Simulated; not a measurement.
# SiC (F-43m): Na_i (void), q = 0, part 2 of 2

One charge state (0) of a interstitial in SiC (F-43m), run in a cell of 54 host atoms with 1 Na put in.

Plane-wave PAW DFT, r2SCAN; relaxation and single points of a defect supercell.

So far: The structure; Relaxation, r2SCAN.

### 3. Single point

Level of this step: plane-wave PAW DFT, r2SCAN; single point of a neutral defect supercell on the structure relaxed with r2SCAN; PAW set soft_1.

This run also reports how far each state near the gap is spread, and the spin density at the nuclei.

q0_M1.point/input.yaml reads:

```yaml
crystal:
  checkpoint: "../q0_M1.relax.run"
  host: checkpoint
basis:
  ecutwfc: 500
  xc_grid: 2
hamiltonian:
  xc: r2scan
  pseudopotentials: { kind: paw, paw: { folder: soft_1 } }
kpoints:
  mp_grid: { grid: [2, 2, 2], shift: [0.5, 0.5, 0.5] }
magnetization:
  spin_polarized: true
  initial_magnetization: 1
  spin_locking: { lock_magnetization: hard }
scf:
  occupations: { method: fixed }
  max_iter: 100
output:
  forces: true
  eigenvalues: true
  charged_corrections:
    epsilon: 7.06
    static_epsilon: 10.43
    defect_position: [0.25, 0.25, 0.916667]
  eigenstates: { localisation: true }
  populations: true
  efg: {}
  band_densities: [{ bands: [v1, v1] }, { bands: [c1, c1] }]
  write_density: true
  write_potential: true
  volumetric_format: npy
checkpoint:
  read: "../q0_M1.relax.run"
  write: "../q0_M1.point.run"
  compress: false
  write_wavefunctions: false
  write_every: 100000
```

Run with:

```console
$ dft run input.yaml --threads 4 --pin off --max-ram 7536MiB --backend cpu --events-out ev --progress --plain --runs-dir out
```

Numbers of over 12 decimals in the logs are rounded to 6 here.

The program printed:

```text
[...]
crystal.checkpoint: the structure is that of <dir>, a `relax` run, at its step 7: its result, under r2scan at a charge of 0 e; 55 atoms read, 0 with a starting moment; crystal.structure_sha256 for this input is
[...]
Crystal: 55 atoms, lattice volume = 558.142 Å³
Basis set: ecut = 500 eV, 14163 PW (Γ), exchange–correlation on 144×144×144 points (8 copies of the dense FFT grid, shifted against one another)
Bands: 168, of which v1, the nominal top of the filled ones, is band 113 counted from 1 (112 counted from 0)
Symmetry: 1 space group operations
[...]
k-points: 4 of 8 (time reversal used)
[...]
Stability of the state it starts from, as read at its close in the collinear treatment: not read, because the mixer in use, unlike msr1, does not test its closes by its own steps (another_mixer); its run was given moments
Starting moments: Σ|m| = 1 μB on 55 of 55 sites; this step starts from the density that it was given
[...]
SCF iter   1: F=—  HF=-25546.073846 eV  |F-HF|=—  |Δ(HF+E_count)|=         —  Δρ=6.38e-7 (↑6.34e-7 ↓6.38e-7)  dr2=6.05e-9  dr2_τ=2.66e-11  dr2_m=1.33e-12  M=1.000 μB ∫|m|=1.039 μB  β_m=1.20  ethr=8.54e-12  ⟨swp⟩=3.4  Hψ=3159  notcnv=0
[...]
SCF iter   2: F=-25546.073846 eV  HF=-25546.073846 eV  |F-HF|=1.31e-9  |Δ(HF+E_count)|=   1.03e-9  Δρ=4.81e-7 (↑4.80e-7 ↓4.81e-7)  dr2=3.47e-9  dr2_τ=1.56e-11  dr2_m=1.42e-13  M=1.000 μB ∫|m|=1.039 μB  ethr=2.69e-12  ⟨swp⟩=6.0  Hψ=5569  notcnv=0
SCF 1 converged in 2 iterations: F = -25546.073846 eV  dr2 = 3.47e-9
[...]
this state was not tested for a lower state beside it, because the mixer in use, unlike msr1, does not test its closes by its own steps (another_mixer; see scf.mixing.algorithm and scf.lower_state_search)
SCF converged after 2 iterations
Magnetization: 1.0000 μB (113.0000 up, 112.0000 down)
Absolute magnetization: 1.0434 μB (∫|ρ↑−ρ↓|, with the PAW one-centre terms)
[...]
Per-site moments (μB) at R_I (Å): [(0.00412863, 0.775406), (0.00339288, 0.774737), (0.00412685, 0.774737), [... 52 left out ...]
Free energy (F): -25546.073846 eV
[...]
Internal energy: -25546.073846 eV  (E = F + TS)
E sigma→0 (E₀):  -25546.073846 eV
Fermi energy:    12.022719 (↑ 12.209226, ↓ 9.516724) eV
[...]
--- Forces (eV/Å), atoms counted from 1 ---
  atom   1  Si    -0.00005510    -0.00037111     0.00033103
  atom   2  C     -0.00040076     0.00040621     0.00052334
  [... 4 atoms left out ...]
  atom   7  Si     0.00192581     0.00019850     0.00073580
  atom   8  C      0.00018289    -0.00032419    -0.00002133
  [... 10 atoms left out ...]
  atom  19  Si     0.00053791     0.00105074    -0.00011916
  atom  20  C      0.00023746    -0.00008652     0.00010865
  [... 3 atoms left out ...]
  atom  24  C      0.00026663    -0.00042226     0.00042961
  atom  25  Si    -0.00123983    -0.00044235     0.00067886
  [... 3 atoms left out ...]
  atom  29  Si     0.00139215     0.00021634     0.00069300
  atom  30  C      0.00053182     0.00046274     0.00009600
  [... 24 atoms left out ...]
  atom  55  Na    -0.00362789    -0.00071757    -0.00161739
  max |Σ_I F_I| component: 1.13e-3 eV/Å
--- PAW observables at the nuclei: V_zz in 10²¹ V/m², potentials from the cell's mean, atoms counted from 1 ---
  [... 2 lines on atoms farther from the defect left out ...]
  atom   2  C  V_zz =    +1.286285   η = 0.3273   by run symmetry: allowed
            electrostatic potential = -418.605158 V   contact ρ = 865.667008 e/Å³   contact ρ_s (e/Å³): all electrons +0.169883, valence +0.159516
  [... 8 lines on atoms farther from the defect left out ...]
  atom   7  Si V_zz =    -4.682814   η = 0.0368   by run symmetry: allowed
[...]
atom   8  C  V_zz =    +1.316264   η = 0.2874   by run symmetry: allowed
[...]
atom  19  Si V_zz =    -4.682021   η = 0.0362   by run symmetry: allowed
[...]
atom  20  C  V_zz =    +1.315598   η = 0.2872   by run symmetry: allowed
[...]
atom  24  C  V_zz =    +1.285841   η = 0.3275   by run symmetry: allowed
[...]
atom  25  Si V_zz =    -4.582019   η = 0.0005   by run symmetry: allowed
[...]
atom  29  Si V_zz =    -4.682728   η = 0.0365   by run symmetry: allowed
[...]
atom  30  C  V_zz =    +1.315986   η = 0.2872   by run symmetry: allowed
[...]
atom  55  Na V_zz =    +0.014589   η = 0.1246   by run symmetry: allowed
[...]
--- Band table (eV; the first three rows and the last of 8) ---
[...]
[... further k-points left out ...]
--- Löwdin populations: 55 sites ---
  site symbol       q [e]    m [muB]
     0     Si      2.9583     0.0225
     1      C      4.9882     0.0103
  [... 4 atoms left out ...]
     6     Si      3.0504     0.0348
     7      C      4.9873     0.0082
  [... 10 atoms left out ...]
    18     Si      3.0503     0.0347
    19      C      4.9873     0.0082
  [... 3 atoms left out ...]
    23      C      4.9882     0.0103
    24     Si      3.0489     0.0335
  [... 3 atoms left out ...]
    28     Si      3.0504     0.0348
    29      C      4.9873     0.0082
  [... 24 atoms left out ...]
    54     Na      8.1240     0.0012
  spilling = 0.010393 (of n_electrons = 225.000000)
--- Band densities, each state counted as filled ---
  window                                       electrons  max residual (eV)  cut levels
  bands: [v1, v1]                    1.000000 + 1.000000             2.4e-5           0
  bands: [c1, c1]                    1.000000 + 1.000000             2.2e-5           0
```

Run time: 56 s. Hardware: 4 threads of Arm Neoverse V1, shared host; peak memory 2.8 GiB; 3.6 min of CPU time.

States next to the filling edge at the first k-point, on the run's own zero (eigenstates.tsv). The participation number counts the atoms that a state is spread over, of 55; bands count from 0.

```csv
spin,band,energy (eV),occupation,participation,largest share on,share
down,106,8.747,1.00,36.6,C14,0.04
down,107,8.886,1.00,37.0,C6,0.05
down,108,8.964,1.00,41.3,C6,0.04
down,109,8.964,1.00,41.3,C6,0.04
down,110,9.517,1.00,38.3,C18,0.04
down,111,9.517,1.00,38.3,C4,0.04
down,112,12.352,0.00,48.6,Si7,0.03
down,113,12.365,0.00,48.7,Si25,0.03
down,114,12.611,0.00,48.3,Si33,0.03
down,115,13.100,0.00,47.0,Si7,0.04
down,116,13.117,0.00,48.2,Si7,0.04
up,107,8.868,1.00,36.9,C6,0.05
up,108,8.955,1.00,41.3,C6,0.04
up,109,8.956,1.00,41.3,C6,0.04
up,110,9.507,1.00,38.3,C18,0.04
up,111,9.507,1.00,38.3,C4,0.04
up,112,12.209,1.00,48.4,Si7,0.04
up,113,12.263,0.00,48.5,Si25,0.04
up,114,12.514,0.00,48.3,Si33,0.03
up,115,12.977,0.00,45.9,Si7,0.04
up,116,13.032,0.00,48.1,Si7,0.04
up,117,13.240,0.00,46.2,Si27,0.03
```

Valence electrons by atom (Löwdin), nearest atoms first, with the excess over far atoms of the same element, which can also hold differences between inequivalent host sites (the log counts sites from 0):

```csv
atom,distance from the centre (Å),electrons,excess
Na55,0.00,8.124,-
Si25,2.09,3.049,0.108
Si19,2.09,3.050,0.109
Si7,2.09,3.050,0.109
Si29,2.09,3.050,0.109
C20,2.20,4.987,0.008
C8,2.20,4.987,0.008
C30,2.20,4.987,0.008
```

The atoms' spheres hold 0.17 of the 1 μB, none over 0.01 μB.

Isotropic hyperfine couplings from the contact spin densities (Fermi contact term with core polarisation, no dipolar part), the largest:

| atom | isotope | distance from the centre (Å) | contact spin density (e/Å³) | A (MHz) |
| --- | --- | --- | --- | --- |
| C22 | 13C | 4.87 | 0.185 | 30.8 |
| C14 | 13C | 4.87 | 0.185 | 30.8 |
| C48 | 13C | 4.87 | 0.185 | 30.8 |
| Na55 | 23Na | 0.00 | 0.164 | 28.7 |
| C2 | 13C | 2.21 | 0.170 | 28.3 |
| C12 | 13C | 2.21 | 0.170 | 28.3 |
| C24 | 13C | 2.21 | 0.170 | 28.3 |
| C30 | 13C | 2.20 | 0.153 | 25.6 |
| C20 | 13C | 2.20 | 0.153 | 25.6 |
| C8 | 13C | 2.20 | 0.153 | 25.5 |

Spin density in the ac plane at fractional y = 0.250, through the centre, with atoms of Na within 0.45 Å of it.

Ten even steps from '0' (-0.03 × 1e-2 e/Å³) to '9' (1.08 × 1e-2 e/Å³), each cell a mean:
```
41110010112467666421345677
52110131011246665421235666
42110011000123555321013455
31000000000001244310001344
21000011100000123310000133
10000011100000011210000012
00111122100111222100011121
10244445300355555301222333
31245566631588877621233445
42135566652489997631134455
31012455542247997531013454
31001244431013687520001345
31000123321001256520000234
21000011210000023310000023
00011111100011111100011111
10133334310222334211222222
21245555531234455522333333
31134566531134555531234444
21013566541113455421023454
31001356641002356421002454
31000135641000246531001244
21000013321000023420001222
00000011100122222100012331
10100001111455444201234564
```
Columns run along a (9.2 Å), rows up along c (9.2 Å). Atoms in or near the plane, at fractional coordinates: Na at (0.25, 0.92).

Valence density in the ac plane at fractional y = 0.250, through the centre, with atoms of Na within 0.45 Å of it. It is the smooth field of the valence electrons, not physical close to the nuclei.

Ten steps, logarithmic in the rise over the least value, from '_' (0 e/Å³) to '@' (20 e/Å³), each cell a mean:
```
..::....--####++::..::....________..::::....______..
........--%%@@%%++........__________......__________
________..++%%@@**..__________________....__________
__________..==++==..________________________________
....________........__________........__________....
::....______............______....::......____......
::::....____....::::::..______..::::::::..______..::
::::::..______..::::::::..______..::::::..______....
..::::..________..::::::..________..::::....______..
........__________........__________......__________
____....____________......____________....__________
____________________________________________________
....________........__________........__________....
::....______....::::....______....::......____......
::::....____....::::::..______..::::::::..______..::
::::::..______..::::::....______..::::::..______....
..::::..________....::....________..::::....______..
........__________........__________......__________
____..________________..________________..__________
____________________________________________________
..____________........________........________......
::....______....::::....______....::......____....::
::::....____....::::::....____..::::::::..____....::
::::::....::::..::::::::..______..::::::..______....
```
Columns run along a (9.2 Å), rows up along c (9.2 Å). Atoms in or near the plane, at fractional coordinates: Na at (0.25, 0.92).

Electrostatic potential energy in the ac plane at fractional y = 0.250, through the centre, with atoms of Na within 0.45 Å of it. With pseudopotentials it is smooth inside the atoms' cores, unlike the true potential.

Ten even steps from '0' (-21 eV) to '9' (13 eV), each cell a mean:
```
65674002665678998632589987
88885000378889999877789999
99998300078999999999999999
99999841379999999999999999
89999987678999987789999987
46899987668999985458999974
01689997435899984004899972
00379997411589986201689985
53478998631479998633689997
87789999875678999877789999
99999999998889999999999999
99999999999999999999999999
89999987789999987789999987
46899986347999975357999974
01589985102799984004799972
10379997300589986201689985
53478998642579998633689998
87789999887789999877789999
99999999999999999999999999
99999999899999999999999989
89999998778999987789999877
57999987536899985458999864
14788887411689984004899852
13677567631479986101689974
```
Columns run along a (9.2 Å; values clipped at the 3rd and 97th percentile), rows up along c (9.2 Å). Atoms in or near the plane, at fractional coordinates: Na at (0.25, 0.92).

From the caveats of place-levels on the r2SCAN run of this state at a 2×2×2 shifted mesh, each cut to its opening words:

- charge 0 (1 μB): a band-filling correction moves a carrier to the host's band edge, which changes its energy by -0.318 eV
- charge 0 (1 μB): its alignment with the host at atomic sites is doubtful: the mean over the far sites moves by -0.1843 eV from their farther parts to their nearer, more than [...]
- charge 0 (1 μB): flagged: stability check not made

### 4. Summary of results

```
charge                                                                 : 0
total moment                                                           : 1.00 μB, locked in the input
energy gained in the first finished relaxation of this state as set up : 5.29 eV, from the start as set up
largest displacement from the places given at the start                : 0.21 Å
neighbours of Na55                                                     : Si 2.09, Si 2.09, Si 2.09, Si 2.09, C 2.21, C 2.21, C 2.21, C 2.21, C 2.21, C 2.21 Å
states at the filling edge                                             : highest filled above lowest empty
```

What this shows: At charge 0 the cell relaxes by 5.29 eV from its start (a figure that depends in part on that start) in its first finished relaxation; after the last one (r2SCAN) atoms stand up to 0.21 Å from the places given at the start. place-levels (r2SCAN) holds charge 0 at 1 μB, and puts (+1/0) at 1.76 eV (with band filling) above the valence top, with a gap of 1.71 eV. The energy fell by 5.293 eV from the randomly displaced start; against the sites as typed, Si25 ends farthest off, by 0.21 Å, once the mean shift is taken out. Under r2SCAN at a 2×2×2 shifted mesh, the highest filled level lies above the lowest empty one, over k-points or spin channels, which fixed occupations don't describe. Under r2SCAN at a 2×2×2 shifted mesh, the place-levels run that reads this state adds a band-filling term of -0.32 eV, which it does where it finds carriers beyond a band edge of the host. Under r2SCAN the spin or a carrier reads as spread out; as far as it is, those hyperfine couplings shrink as the cell grows and aren't those of a centre alone. Keep in mind: r2SCAN makes the gap too small and tends to spread out bound carriers.

[Logs are printed without paths, hosts, clocks, repeated set-up lines and the standing remarks that a program may print on its own settings, such as how far it seeks lower states.]

[Hosts, paths, dates, database ids (printed as entryN), source tags and the programs' standing remarks are cut or masked in the printed files.]

[A defect's name tells the site on which it was built; relaxed atoms can leave that site.]

[For some hosts the program warned that the k-mesh of the response run may be too coarse for force constants and the static dielectric constant; such warnings are not shown here.]
